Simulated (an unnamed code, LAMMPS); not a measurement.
## Structural relaxation of amorphous SiO1.2 (174 atoms)

How does amorphous SiO1.2 (174 atoms) relax, and what do bonds, charges and levels look like afterwards?

Program: the unnamed code. Level of theory: Kohn-Sham DFT, LDA, PAW (set soft_2), plane waves. Results are calculated unless marked as measured.

## Step 1: Starting point

The cell holds 174 atoms: 79 Si and 95 O. Cell: a = 14.074 Å, b = 14.074 Å, c = 14.074 Å, α = 90.0°, β = 90.0°, γ = 90.0°. 174 atoms (79 Si, 95 O) placed at random at 2.23 g/cm³, melted at 5000 K for 10 ps at fixed volume with the Tersoff Si-O potential (Munetoh et al., Comput. Mater. Sci. 39, 334 (2007)). Quenched from 5000 K to 500 K at 200 K/ps and fixed volume, annealed at 1600 K for 20 ps, held 5 ps, then minimised at fixed cell.

What the set-up can't give: The quench rate of 200 K/ps is many orders above laboratory rates, so the cell is likely richer in defects and strain than a real sample. The starting topology of bonds comes from the classical model. The Brillouin zone is sampled at Γ only, in a cell whose shortest periodic width is 14 Å.

## Step 2: How the cell was made

A classical potential makes the cell.

This step: classical MD, Tersoff Si-O potential (Munetoh et al., Comput. Mater. Sci. 39, 334 (2007)) (LAMMPS 22 Jul 2025 - Update 4).

in.lmp reads:

```
# melt-quench of Si79O95
units metal
atom_style atomic
boundary p p p
region box block 0 14.0739 0 14.0739 0 14.0739
create_box 2 box
mass 1 28.0850   # Si
mass 2 15.9990   # O
create_atoms 1 random 79 673994 NULL overlap 1.82 maxtry 2000
create_atoms 2 random 95 674001 NULL overlap 1.82 maxtry 2000
pair_style tersoff
pair_coeff * * SiO.tersoff Si O
neigh_modify delay 0 every 1 check yes
thermo_style custom step time temp pe press density
thermo_modify norm yes
timestep 0.001
thermo 100
min_style cg
minimize 1e-4 1e-4 200 2000
reset_timestep 0
velocity all create 5000 673995 mom yes dist gaussian
fix lim all nve/limit 0.05
fix lan all langevin 5000 5000 0.1 673996 zero yes
thermo 500
run 1000 post no
unfix lim
unfix lan
thermo 1666
fix md all nvt temp 5000 5000 0.1
run 10000 post no
unfix md
thermo 2250
fix md all nvt temp 5000 500 0.1
run 22500 post no
# [... 13 lines left out ...]
thermo 2500
fix md all nvt temp 500 500 0.1
run 5000 post no
unfix md
thermo 100
min_style cg
minimize 0 1e-3 2000 20000
write_dump all custom glass.dump id type xs ys zs modify sort id
```

On the command line:

```bash
$ lmp -in in.lmp -log none -nocite
```

Output:

```text
LAMMPS (22 Jul 2025 - Update 4)
Created orthogonal box = (0 0 0) to (14.0739 14.0739 14.0739)
Created 79 atoms
Created 95 atoms
   Step          Time           Temp          PotEng         Press         Density
         0   0              0             -1.6966404     -182835.4       2.2269835
        48   0.048          0             -3.7737272      13698.985      2.2269835
48 steps with 174 atoms
Minimization stats:
  Stopping criterion = energy tolerance
  Energy initial, next-to-last, final =
     -1.69664040420758  -3.77349322016741  -3.77372715158172
  Force two-norm initial, final = 146.72273 9.9691432
[... 57 lines left out ...]
5000 steps with 174 atoms
   Step          Time           Temp          PotEng         Press         Density
     73500   73.5           490.17069     -6.1698536     -19338.427      2.2269835
     73600   73.6           490.17069     -6.2350476     -20007.857      2.2269835
     73700   73.7           490.17069     -6.2351371     -20139.809      2.2269835
     73772   73.772         490.17069     -6.2351447     -20103.167      2.2269835
272 steps with 174 atoms
Minimization stats:
  Stopping criterion = linesearch alpha is zero
  Energy initial, next-to-last, final =
     -6.16985362879581  -6.23514467741984  -6.23514467741984
  Force two-norm initial, final = 27.337811 0.020874116
  Iterations, force evaluations = 272 1028
```

## Step 3: Single point at the start

A single point comes first, to see the forces before anything moves.

input.yaml reads:

```yaml
crystal:
  lattice:
    - [14.0739, 0.0, 0.0]
    - [0.0, 14.0739, 0.0]
    - [0.0, 0.0, 14.0739]
  atoms:
    - { symbol: Si, position: [0.38934, 0.62184, 0.28997] }
    - { symbol: Si, position: [0.51835, 0.3214, 0.6874] }
    - { symbol: Si, position: [0.59226, 0.40582, 0.21795] }
    - { symbol: Si, position: [0.24125, 0.40716, 0.97281] }
    - { symbol: Si, position: [0.92667, 0.55028, 0.54178] }
    - { symbol: Si, position: [0.91295, 0.86094, 0.38728] }
    - { symbol: Si, position: [0.21872, 0.86584, 0.15722] }
    - { symbol: Si, position: [0.52086, 0.58299, 0.61205] }
    - { symbol: Si, position: [0.10909, 0.50947, 0.81654] }
    - { symbol: Si, position: [0.91322, 0.44678, 0.05169] }
    - { symbol: Si, position: [0.14136, 0.57854, 0.49914] }
    - { symbol: Si, position: [0.22074, 0.68903, 0.40199] }
    - { symbol: Si, position: [0.84339, 0.32429, 0.34598] }
    - { symbol: Si, position: [0.63457, 0.75693, 0.86437] }
    - { symbol: Si, position: [0.22224, 0.17317, 0.62991] }
    - { symbol: Si, position: [0.244, 0.46375, 0.64457] }
    - { symbol: Si, position: [0.04541, 0.35512, 0.00582] }
    - { symbol: Si, position: [0.9661, 0.62198, 0.95122] }
    - { symbol: Si, position: [0.81425, 0.12109, 0.38709] }
    - { symbol: Si, position: [0.5147, 0.1541, 0.97087] }
    - { symbol: Si, position: [0.04937, 0.39595, 0.50054] }
    - { symbol: Si, position: [0.16028, 0.83774, 0.94627] }
    - { symbol: Si, position: [0.5224, 0.62788, 0.8312] }
    - { symbol: Si, position: [0.9491, 0.78932, 0.90142] }
    - { symbol: Si, position: [0.22329, 0.0891, 0.42268] }
    - { symbol: Si, position: [0.80407, 0.11754, 0.05391] }
    - { symbol: Si, position: [0.13455, 0.88472, 0.3645] }
    - { symbol: Si, position: [0.30872, 0.94959, 0.82314] }
    - { symbol: Si, position: [0.91952, 0.94431, 0.0493] }
    - { symbol: Si, position: [0.22833, 0.22419, 0.24971] }
    - { symbol: Si, position: [0.24306, 0.10259, 0.84011] }
    - { symbol: Si, position: [0.55628, 0.41952, 0.8757] }
    [... 136 atom lines left out ...]
    - { symbol: O, position: [0.06506, 0.8052, 0.88985] }
    - { symbol: O, position: [0.4647, 0.36202, 0.59143] }
    - { symbol: O, position: [0.61066, 0.14014, 0.24987] }
    - { symbol: O, position: [0.89083, 0.91057, 0.27884] }
    - { symbol: O, position: [0.71441, 0.14257, 0.81943] }
    - { symbol: O, position: [0.07961, 0.39024, 0.2437] }
kpoints:
  mp_grid: { grid: [1, 1, 1] }
hamiltonian:
  xc: lda
scf:
  occupations: { method: gaussian, width: 0.05 }
output:
  forces: true
  stress: true
  populations: true
  dos:
    method: { smearing: { sigma: 0.15 } }
    de: 0.1
    projected: { site_lists: { O: [O], Si: [Si] } }
  eigenvalues: true
```

On the command line:

```bash
$ dft run input.yaml --threads 4 --pin off --max-ram 8192MiB --backend cpu --events-out ev --progress --plain --runs-dir out
```

Output:

```text
Engine: dft, x86_64-unknown-linux-gnu
Pseudopotentials: kind: paw
Pseudopotential: Si, paw, valence charge 4, recommended cutoff 420 eV (normal), Si.paw
Pseudopotential: O, paw, valence charge 6, recommended cutoff 420 eV (normal), O.paw
[... 3 lines on functional and potentials left out ...]
Crystal: 174 atoms, lattice volume = 2787.683 Å³
Basis set: ecut = 420 eV, 54531 PW (Γ)
Bands: 617, of which v1, the nominal top of the filled ones, is band 443 counted from 1 (442 counted from 0)
Symmetry: 1 space group operations
Space group: P1 (ITA 1), of the structure as read, at distance tolerance 1.4e-4 Å
k-points: 1
[... 7 lines on functional and potentials left out ...]
Initial density: superposition of atomic densities (neutral atoms: chi_scale 0, normalization atom), corrected by the library's trained network
Initial wavefunctions: pseudopotential atomic-orbital guess
Functional: x = slater, c = lda
SCF iter   1: F=—  HF=-100849.004392 eV  |F-HF|=—  |Δ(HF+E_count)|=         —  Δρ=1.50e-2  dr2=1.30e1  ethr=1.77e-3  ⟨swp⟩=6.0  Hψ=2982  notcnv=0  defer=89
preconditioner: auto → LDOS  [insulator: Δε(μ)=0.050 eV  Ē_g=10.457 eV  σ=0.050 eV  W_gap=0.51  n_scr=514 (ndim 8)  ℏωp=18.6 eV  f_vac=0.129  D(μ)=47.23/eV (n_scr^D=250)  ε∞_Penn≈4.1  β→1.0]
SCF iter   2: F=—  HF=-100847.820871 eV  |F-HF|=—  |Δ(HF+E_count)|=    1.18e0  Δρ=1.16e-2  dr2=5.51e0  ethr=1.46e-3  ⟨swp⟩=3.0  Hψ=997  notcnv=0  defer=154
SCF iter   3: F=—  HF=-100847.055417 eV  |F-HF|=—  |Δ(HF+E_count)|=   7.65e-1  Δρ=4.73e-3  dr2=1.79e0  ethr=6.22e-4  ⟨swp⟩=4.0  Hψ=854  notcnv=0  defer=154
SCF iter   4: F=—  HF=-100846.902895 eV  |F-HF|=—  |Δ(HF+E_count)|=   1.53e-1  Δρ=2.66e-3  dr2=4.88e-1  ethr=2.02e-4  ⟨swp⟩=2.0  Hψ=711  notcnv=0  defer=154
SCF iter   5: F=—  HF=-100846.862182 eV  |F-HF|=—  |Δ(HF+E_count)|=   4.07e-2  Δρ=1.31e-3  dr2=1.07e-1  ethr=5.50e-5  ⟨swp⟩=2.0  Hψ=491  notcnv=0  defer=154
SCF iter   6: F=—  HF=-100846.854346 eV  |F-HF|=—  |Δ(HF+E_count)|=   7.84e-3  Δρ=9.11e-4  dr2=6.05e-2  ethr=1.21e-5  ⟨swp⟩=2.0  Hψ=491  notcnv=0  defer=154
SCF iter   7: F=—  HF=-100846.851305 eV  |F-HF|=—  |Δ(HF+E_count)|=   3.04e-3  Δρ=6.58e-4  dr2=3.07e-2  ethr=6.83e-6  ⟨swp⟩=2.0  Hψ=487  notcnv=0  defer=154
SCF iter   8: F=—  HF=-100846.849399 eV  |F-HF|=—  |Δ(HF+E_count)|=   1.91e-3  Δρ=4.79e-4  dr2=1.66e-2  ethr=3.47e-6  ⟨swp⟩=2.0  Hψ=491  notcnv=0  defer=154
SCF iter   9: F=—  HF=-100846.848148 eV  |F-HF|=—  |Δ(HF+E_count)|=   1.25e-3  Δρ=3.15e-4  dr2=7.97e-3  ethr=1.87e-6  ⟨swp⟩=2.0  Hψ=491  notcnv=0  defer=154
SCF iter  10: F=—  HF=-100846.847530 eV  |F-HF|=—  |Δ(HF+E_count)|=   6.18e-4  Δρ=1.85e-4  dr2=2.33e-3  ethr=9.00e-7  ⟨swp⟩=2.0  Hψ=508  notcnv=0  defer=154
[...]
SCF iter  13: F=—  HF=-100846.847197 eV  |F-HF|=—  |Δ(HF+E_count)|=   4.04e-5  Δρ=4.50e-5  dr2=1.48e-4  ethr=4.64e-8  ⟨swp⟩=2.0  Hψ=510  notcnv=0  defer=154
SCF iter  14: F=—  HF=-100846.847197 eV  |F-HF|=—  |Δ(HF+E_count)|=   6.16e-7  Δρ=3.47e-5  dr2=1.02e-4  ethr=1.67e-8  ⟨swp⟩=2.0  Hψ=516  notcnv=0  defer=154
SCF iter  15: F=—  HF=-100846.847181 eV  |F-HF|=—  |Δ(HF+E_count)|=   1.59e-5  Δρ=2.34e-5  dr2=4.49e-5  ethr=1.15e-8  ⟨swp⟩=2.0  Hψ=508  notcnv=0  defer=154
SCF iter  16: F=—  HF=-100846.850554 eV  |F-HF|=—  |Δ(HF+E_count)|=   3.37e-3  Δρ=1.66e-5  dr2=2.35e-5  ethr=5.07e-9  ⟨swp⟩=2.0  Hψ=637  notcnv=0  defer=154
SCF iter  17: F=—  HF=-100846.850552 eV  |F-HF|=—  |Δ(HF+E_count)|=   1.82e-6  Δρ=9.38e-6  dr2=5.95e-6  ethr=2.66e-9  ⟨swp⟩=2.0  Hψ=491  notcnv=0  defer=154
SCF iter  18: F=—  HF=-100846.850552 eV  |F-HF|=—  |Δ(HF+E_count)|=   4.20e-7  Δρ=6.69e-6  dr2=2.82e-6  ethr=6.72e-10  ⟨swp⟩=2.0  Hψ=508  notcnv=0  defer=154
SCF iter  19: F=—  HF=-100846.850551 eV  |F-HF|=—  |Δ(HF+E_count)|=   1.73e-7  Δρ=4.61e-6  dr2=1.50e-6  ethr=3.18e-10  ⟨swp⟩=2.0  Hψ=508  notcnv=0  defer=154
SCF iter  20: F=—  HF=-100846.850551 eV  |F-HF|=—  |Δ(HF+E_count)|=   1.06e-7  Δρ=3.15e-6  dr2=6.12e-7  ethr=1.70e-10  ⟨swp⟩=2.0  Hψ=508  notcnv=0  defer=154
SCF iter  21: F=—  HF=-100846.850551 eV  |F-HF|=—  |Δ(HF+E_count)|=   4.80e-8  Δρ=2.21e-6  dr2=3.63e-7  ethr=6.91e-11  ⟨swp⟩=2.0  Hψ=508  notcnv=0  defer=154
SCF iter  22: F=-100846.850551 eV  HF=-100846.850551 eV  |F-HF|=7.47e-8  |Δ(HF+E_count)|=   2.84e-8  Δρ=1.13e-6  dr2=9.45e-8  ethr=1.13e-11  ⟨swp⟩=14.0  Hψ=3585  notcnv=0
SCF 1 converged in 22 iterations: F = -100846.850551 eV  dr2 = 9.45e-8
  greatest PAW one-centre occupation: 0.888 electrons in one spin orbital (limit 2), on the O atom at site 97 (counted from 0), in its partial waves of l = 0
SCF converged after 22 iterations
Free energy (F): -100846.850551 eV
Harris-Foulkes:  -100846.850551 eV  (|F-HF|=7.47e-8)
Internal energy: -100846.734134 eV  (E = F + TS)
E sigma→0 (E₀):  -100846.792343 eV
Entropy (-TS):   -0.116417 eV (-0.669 meV/atom)
Fermi energy:    5.820846 eV
--- Per-component energies (eV) ---
  E_band       = -4448.750600
  E_kinetic    = 20221.826175
  E_local      = -61666.494669  (includes V_loc(G=0)·N_el)
  E_nonlocal   = 6779.693567
  E_hartree    = 23310.643175
  E_xc         = -11229.974307
  E_vxc        = -12601.683091  (∫ρ·V_xc dr)
  E_paw        = -52445.627661  (= ΣΔE_a)
  E_vpaw       = -3803.616194  (= ΣTr[D̂ρ^β])
  E_aug_tail   = 0.243302  (compensation charges beyond the density's cutoff)
  E_ewald      = -25832.913385
  E_core_change = 15.869668  (= ΣΔE_core)
  E_smearing   = -0.116417  (= −TS)
  E_closure    = -0.000000  (closes the sum)
  Σ components = -100846.850551   (vs F -100846.850551, Δ=0.00e0)
--- Forces (eV/Å), atoms counted from 1 ---
  atom   1  Si     1.24211891    -1.46505777    -2.95528437
  atom   2  Si     0.82437667    -2.27713340    -2.77755746
  atom   3  Si     0.19497929    -0.55409202    -4.59011900
  atom   4  Si     3.80643649    -0.04009451    -1.72303363
  atom   5  Si    -0.00428730     2.02662390     0.04967461
  atom   6  Si    -0.29165026    -1.55105164     1.88836273
  atom   7  Si     0.72645346    -0.19749470     1.00076898
  atom   8  Si    -2.15912360    -1.09952103     2.71808497
  atom   9  Si    -0.32414774    -1.09488746     0.50012099
  atom  10  Si     0.51049054    -3.03625328    -0.82342348
  atom  11  Si    -0.82548163     2.93628331     0.78505959
  atom  12  Si    -3.33298965    -0.31951108    -1.44126986
  atom  13  Si     3.00567402     1.90242179     1.56058452
  atom  14  Si    -1.31565347    -1.45233730    -0.40179659
[...]
atom 173  O      1.04282476    -1.97252465    -1.91870319
  atom 174  O     -0.08101484    -1.32485017    -0.89420012
  max |Σ_I F_I| component: 2.02e-4 eV/Å
--- Stress (GPa, compression-positive) ---
        1.621935      -0.166583       0.172448
       -0.166583       1.903786       0.659981
        0.172448       0.659981       0.679467
  P = ⅓ Tr σ = 1.4017 GPa (14.017 kbar)
--- Band table (eV) ---
  k-point 0: bands = ["-19.8236", "-19.4372", "-19.3911", "-19.3379", [... 601 levels ...], "10.8709", "10.9047", "10.9118", "10.9487", "10.9837", "11.0158", "11.0218", "11.0401", "11.0724", "11.1020", "11.1160", "11.1247"]
--- Löwdin populations: 174 sites ---
  site symbol       q [e]
     0     Si      3.2049
     1     Si      2.8343
     2     Si      2.7244
[...]
173      O      6.6740
  spilling = 0.015750 (of n_electrons = 886.000000)
```

It took 3.3 min on 4 threads of AMD EPYC 7R43, shared host; peak memory 3.9 GiB; 12 min of CPU time.

The run gave:

```yaml
free_energy: -100846.8506 eV
free_energy_per_atom: -579.5796 eV/atom
scf_cycles: 22
pressure: 1.402 GPa
r_m_s_force_component: 1.383 eV/Å
longest_force: 5.418 eV/Å
fermi_energy: 5.821 eV
levels_partly_filled_by_over_2_per_cent: 7
spilling_of_the_projection: 0.01575
```

The r.m.s. force component of 1.4 eV/Å and the pressure of 1.4 GPa set the starting point.

Length of the force by element:

```csv
element,coordination,atoms,mean length of the force (eV/Å),spread,least,most
O,all,95,1.54,0.744,0.245,3.86
Si,all,79,2.79,1.16,0.391,5.42
```

[end of part 1 of 2]

[Logs are printed without paths, hosts, clocks, repeated set-up lines and the standing remarks that a program may print on its own settings, such as how far it seeks lower states.]

[Hosts, paths, dates, database ids (printed as entryN), source tags and the programs' standing remarks are cut or masked in the printed files.]
